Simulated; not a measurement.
# Charge state 0 of Cd_Mg in MgF2 (P4_2/mnm), part 2 of 2

Wanted: the geometry of Cd_Mg at charge 0 in MgF2 (P4_2/mnm), and the states that it brings. We take a cell of 72 host atoms with 1 Mg taken out and 1 Cd put in.

Plane-wave PAW DFT, PBEsol; relaxation and single points of a defect supercell.

So far: Starting point; Geometry, PBEsol.

### Step 3. Single point on the relaxed structure

Level of this step: plane-wave PAW DFT, PBEsol; single point of a neutral defect supercell on the structure relaxed with PBEsol; PAW set soft_1.

The relaxed structure is kept and the sampling changed to a 2×2×2 shifted mesh. This run also reports how far each state near the gap is spread.

The sampling is now a 2×2×2 shifted mesh.

q0.point/input.yaml reads:

```yaml
crystal:
  checkpoint: "../q0.relax.run"
  host: checkpoint
basis:
  ecutwfc: 420
  xc_grid: 2
hamiltonian:
  xc: pbesol
  pseudopotentials: { kind: paw, paw: { folder: soft_1 }, xc_functional: pbe }
kpoints:
  mp_grid: { grid: [2, 2, 2], shift: [0.5, 0.5, 0.5] }
scf:
  occupations: { method: fermi_dirac, width: 0.01 }
  max_iter: 80
output:
  forces: true
  eigenvalues: true
  charged_corrections:
    epsilon: [2.03, 2.03, 2.06]
    static_epsilon: [5.73, 5.73, 4.84]
    defect_position: [0.5, 0.5, 0.666667]
  eigenstates: { localisation: true }
  populations: true
  band_densities: [{ bands: [v1, v1] }, { bands: [c1, c1] }]
  write_density: true
  write_potential: true
  volumetric_format: npy
  elf: true
checkpoint:
  read: "../q0.relax.run"
  write: "../q0.point.run"
  compress: false
  write_wavefunctions: false
  write_every: 100000
```

On the command line:

```console
> dft run input.yaml --threads 4 --pin off --max-ram 7536MiB --backend cpu --events-out ev --progress --plain --runs-dir out
```

Numbers of over 12 decimals in the logs are rounded to 6 here.

The log of the run:

```text
[...]
crystal.checkpoint: the structure is that of <dir>, a `relax` run, at its step 5: its result, under pbesol at a charge of 0 e; 72 atoms read, 0 with a starting moment; crystal.structure_sha256 for this input is
[...]
Crystal: 72 atoms, lattice volume = 791.292 Å³
Basis set: ecut = 420 eV, 15483 PW (Γ), exchange–correlation on 128×128×128 points (8 copies of the dense FFT grid, shifted against one another)
Bands: 365, of which v1, the nominal top of the filled ones, is band 293 counted from 1 (292 counted from 0)
Symmetry: 1 space group operations
[...]
k-points: 4 of 8 (time reversal used)
[...]
SCF iter   3: F=-90698.269873 eV  HF=-90698.269873 eV  |F-HF|=1.63e-8  |Δ(HF+E_count)|=   5.09e-7  Δρ=2.51e-6  dr2=2.81e-8  ethr=1.71e-11  ⟨swp⟩=11.2  Hψ=9438  notcnv=0
SCF 1 converged in 3 iterations: F = -90698.269873 eV  dr2 = 2.81e-8
[...]
SCF converged after 3 iterations
Free energy (F): -90698.269873 eV
[...]
Internal energy: -90698.269873 eV  (E = F + TS)
E sigma→0 (E₀):  -90698.269873 eV
Fermi energy:    5.935861 eV
[...]
--- Forces (eV/Å), atoms counted from 1 ---
  atom   1  Mg    -0.00071097    -0.00013961    -0.00031215
  atom   2  Mg    -0.00032371     0.00138145     0.00024834
  [... 12 atoms left out ...]
  atom  15  F      0.00743650     0.00861390    -0.00041729
  [... 12 atoms left out ...]
  atom  28  F     -0.00259330     0.00266217    -0.00554278
  [... 5 atoms left out ...]
  atom  34  F     -0.00306456     0.00325157     0.00522400
  [... 13 atoms left out ...]
  atom  48  F      0.00328254    -0.00275996    -0.00577303
  [... 4 atoms left out ...]
  atom  53  F     -0.00051156     0.00186081     0.00018411
  atom  54  F      0.00286243    -0.00185087     0.00527045
  [... 1 atom left out ...]
  atom  56  Mg     0.00007288     0.00149397     0.01382624
  [... 5 atoms left out ...]
  atom  62  Mg    -0.00069727     0.00112659    -0.01480580
  [... 5 atoms left out ...]
  atom  68  Cd     0.00265620    -0.00253865    -0.00089756
  [... 2 atoms left out ...]
  atom  71  F     -0.00747191    -0.00654415    -0.00002976
  [... 1 atom left out ...]
  max |Σ_I F_I| component: 8.14e-6 eV/Å
--- Band table (eV) ---
[...]
[... further k-points left out ...]
--- Löwdin populations: 72 sites ---
  site symbol       q [e]
     0     Mg      8.3444
     1     Mg      8.3439
  [... 12 atoms left out ...]
    14      F      7.7524
  [... 12 atoms left out ...]
    27      F      7.7529
  [... 5 atoms left out ...]
    33      F      7.7529
  [... 13 atoms left out ...]
    47      F      7.7530
  [... 4 atoms left out ...]
    52      F      7.7763
    53      F      7.7530
  [... 1 atom left out ...]
    55     Mg      8.3461
  [... 5 atoms left out ...]
    61     Mg      8.3461
  [... 5 atoms left out ...]
    67     Cd     18.4417
  [... 2 atoms left out ...]
    70      F      7.7524
  [... 1 atom left out ...]
  spilling = 0.004277 (of n_electrons = 586.000000)
--- Band densities, each state counted as filled ---
  window                                       electrons  max residual (eV)  cut levels
  bands: [v1, v1]                               2.000000             1.7e-9           0
  bands: [c1, c1]                               2.000000             2.3e-4           0
```

Run time: 90 s. Hardware: 4 threads of Arm Neoverse V1, shared host; peak memory 4.7 GiB; 5.9 min of CPU time.

Under PBEsol at a 2×2×2 shifted mesh the largest force component on this structure is 0.01 eV/Å.

States next to the filling edge at the first k-point, on the run's own zero (eigenstates.tsv). The participation number counts the atoms that a state is spread over, of 72; bands count from 0.

```tsv
spin	band	energy (eV)	occupation	participation	largest share on	share
both	287	2.138	2.00	24.6	F9	0.09
both	288	2.150	2.00	35.1	F3	0.07
both	289	2.175	2.00	25.4	F29	0.06
both	290	2.353	2.00	44.1	F21	0.03
both	291	2.580	2.00	7.8	Cd68	0.20
both	292	2.599	2.00	7.1	Cd68	0.24
both	293	9.275	0.00	12.1	Cd68	0.24
both	294	10.424	0.00	47.8	Cd68	0.09
both	295	11.135	0.00	54.8	F33	0.03
both	296	11.227	0.00	58.0	F3	0.03
both	297	11.758	0.00	46.9	F11	0.05
```

Under PBEsol at the first k-point of a 2×2×2 shifted mesh, the highest filled state is spread over 7 of 72 atoms, and the lowest empty one, 6.68 eV above it, is spread over 12 of 72 atoms.

Löwdin populations of the atoms near the centre, and their excess over far atoms of the same element, which can also hold differences between inequivalent host sites (the log counts sites from 0):

```tsv
atom	distance from the centre (Å)	electrons	excess
Cd68	0.01	18.442	-
F15	2.14	7.752	-0.024
F71	2.15	7.752	-0.024
F48	2.19	7.753	-0.024
F54	2.19	7.753	-0.024
F34	2.19	7.753	-0.024
F28	2.19	7.753	-0.024
Mg56	3.11	8.346	0.002
```

Smooth density of the highest filled band in the ab plane at fractional z = 0.667, through the centre, with atoms of Mg and F and Cd within 0.45 Å of it.

Values in units of 1e-1 Å⁻³, 13 rows by 16 columns, each cell a mean:
```
0.0 0.0 0.0 0.0 0.0 0.0 0.0 0.0 0.0 0.0 0.0 0.0 0.0 0.0 0.1 0.0
0.0 0.0 0.0 0.0 0.0 0.0 0.0 0.0 0.0 0.0 0.0 0.0 0.1 0.6 0.6 0.1
0.0 0.0 0.0 0.0 0.0 0.0 0.0 0.0 0.0 0.0 0.0 0.1 0.1 0.6 0.0 0.0
0.0 0.0 0.0 0.0 0.0 0.0 0.0 0.0 0.0 0.1 1.2 2.3 0.2 0.0 0.0 0.0
0.0 0.0 0.0 0.0 0.0 0.0 0.0 0.0 0.0 0.9 5.9 1.7 0.1 0.0 0.0 0.0
0.0 0.0 0.0 0.0 0.0 0.0 0.0 0.6 2.8 1.1 0.4 0.1 0.0 0.0 0.0 0.0
0.0 0.0 0.0 0.0 0.0 0.0 0.3 4.0 4.1 0.6 0.0 0.0 0.0 0.0 0.0 0.0
0.0 0.0 0.0 0.0 0.0 1.2 0.7 1.4 0.4 0.1 0.0 0.0 0.0 0.0 0.0 0.0
0.0 0.0 0.0 0.1 1.4 5.7 2.2 0.1 0.0 0.0 0.0 0.0 0.0 0.0 0.0 0.0
0.0 0.0 0.0 0.0 0.6 1.1 0.0 0.0 0.0 0.0 0.0 0.0 0.0 0.0 0.0 0.0
0.0 0.1 0.8 0.4 0.0 0.0 0.0 0.0 0.0 0.0 0.0 0.0 0.0 0.0 0.0 0.0
0.0 0.3 0.6 0.1 0.0 0.0 0.0 0.0 0.0 0.0 0.0 0.0 0.0 0.0 0.0 0.0
0.0 0.0 0.0 0.0 0.0 0.0 0.0 0.0 0.0 0.0 0.0 0.0 0.0 0.0 0.0 0.0
```
Columns run along a (9.3 Å), rows up along b (9.3 Å). Atoms in or near the plane, at fractional coordinates: Mg at (0.00, 0.00), F at (0.34, 0.34), F at (0.15, 0.15), Mg at (0.00, 0.50), F at (0.35, 0.85), F at (0.15, 0.65), Mg at (0.50, 0.00), F at (0.85, 0.35), F at (0.65, 0.15), Cd at (0.50, 0.50), F at (0.85, 0.85), F at (0.66, 0.66).

Smooth density of the lowest empty band in the ab plane at fractional z = 0.667, through the centre, with atoms of Mg and F and Cd within 0.45 Å of it.

Ten steps, logarithmic in the rise over the least value, from '0' (0.00 Å⁻³) to '9' (0.26 Å⁻³), each cell a mean:
```
00000000000000000000000000
00000000000000000000000000
00000000110000111100011100
00000000253001111110044100
00000000242011111121022000
00000000000122111222100000
00000001122333201243210000
00013301234454328742211000
00025402345666528941111000
00002102456666644520111100
00000013456655565321111100
00001123466579566532111000
00011122356567566542100000
00011110124655666532000000
00011111684466665431043000
00011122797245554321153100
00001224444134433210010000
00000123310122221000000000
00001012211111102200000000
00024201111111015510000000
00013200111110003200000000
00000000000000000000000000
00000000000000000000000000
00000000000000000000000000
```
Columns run along a (9.3 Å), rows up along b (9.3 Å). Atoms in or near the plane, at fractional coordinates: Mg at (0.00, 0.00), F at (0.34, 0.34), F at (0.15, 0.15), Mg at (0.00, 0.50), F at (0.35, 0.85), F at (0.15, 0.65), Mg at (0.50, 0.00), F at (0.85, 0.35), F at (0.65, 0.15), Cd at (0.50, 0.50), F at (0.85, 0.85), F at (0.66, 0.66).

Electrostatic potential energy in the ab plane at fractional z = 0.667, through the centre, with atoms of Mg and F and Cd within 0.45 Å of it. With pseudopotentials it is smooth inside the atoms' cores, unlike the true potential.

Ten even steps from '0' (-45 eV) to '9' (11 eV), each cell a mean:
```
01689999998400178999999840
46899999878754689999987875
88999998324888899999831388
99999996102899999999710279
99999998425999999999843599
99999999889999999999999999
99975799999999996458999999
99721389999999982027999999
99610389999988983138999999
78854799999766687679999987
13789999997544468999999861
00689999997432358999999830
01689999997433458999999840
46899999988654579999987875
88999997336877899999732488
99999994104999999999610389
99999996226999999999843699
99999998779999999999988999
99976899999999996579999999
99621499999999961148999999
99510499999999961138999999
78744799999877885579999987
13799999998621379999999861
00689999998300068999999830
```
Columns run along a (9.3 Å; values clipped at the 3rd and 97th percentile), rows up along b (9.3 Å). Atoms in or near the plane, at fractional coordinates: Mg at (0.00, 0.00), F at (0.34, 0.34), F at (0.15, 0.15), Mg at (0.00, 0.50), F at (0.35, 0.85), F at (0.15, 0.65), Mg at (0.50, 0.00), F at (0.85, 0.35), F at (0.65, 0.15), Cd at (0.50, 0.50), F at (0.85, 0.85), F at (0.66, 0.66).

### Step 4. Results

```yaml
charge: 0
total_moment: none, the run has no spin polarisation
energy_gained_in_the_first_finished_relaxation_of_this_state_as_set_up: 2.21 eV, from the randomly displaced start
largest_displacement_from_the_ideal_sites: 0.20 Å
neighbours_of_cd68: F 2.14, F 2.14, F 2.19, F 2.19, F 2.19, F 2.19 Å
move_of_cd68_off_its_site: 0.00 Å
highest_filled_state_at_the_first_k_point: spread over 7 of 72 atoms
lowest_empty_state_at_the_first_k_point: 6.68 eV above it, spread over 12 of 72 atoms
```

In words: At charge 0 the cell relaxes by 2.21 eV from its start (a figure that depends in part on that start) in its first finished relaxation; after the last one (PBEsol) atoms stand up to 0.20 Å from the ideal sites; at the first k-point the highest filled state is spread over 7 of 72 atoms and the lowest empty one lies 6.68 eV above it. place-levels (PBEsol) holds charge 0 at 0 μB, and puts (+1/0) at 0.00 eV (with band filling) and (0/−1) at 6.94 eV above the valence top, with a gap of 6.89 eV. The energy fell by 2.207 eV from the randomly displaced start; against the sites as typed, F34 ends farthest off, by 0.20 Å, once the mean shift is taken out. Keep in mind: PBEsol makes the gap too small and tends to spread out bound carriers; spin–orbit coupling, which can matter with heavy atoms, is left out.

[Logs are printed without paths, hosts, clocks, repeated set-up lines and the standing remarks that a program may print on its own settings, such as how far it seeks lower states.]

[Hosts, paths, dates, database ids (printed as entryN), source tags and the programs' standing remarks are cut or masked in the printed files.]

[A defect's name tells the site on which it was built; relaxed atoms can leave that site.]

[For some hosts the program warned that the k-mesh of the response run may be too coarse for force constants and the static dielectric constant; such warnings are not shown here.]
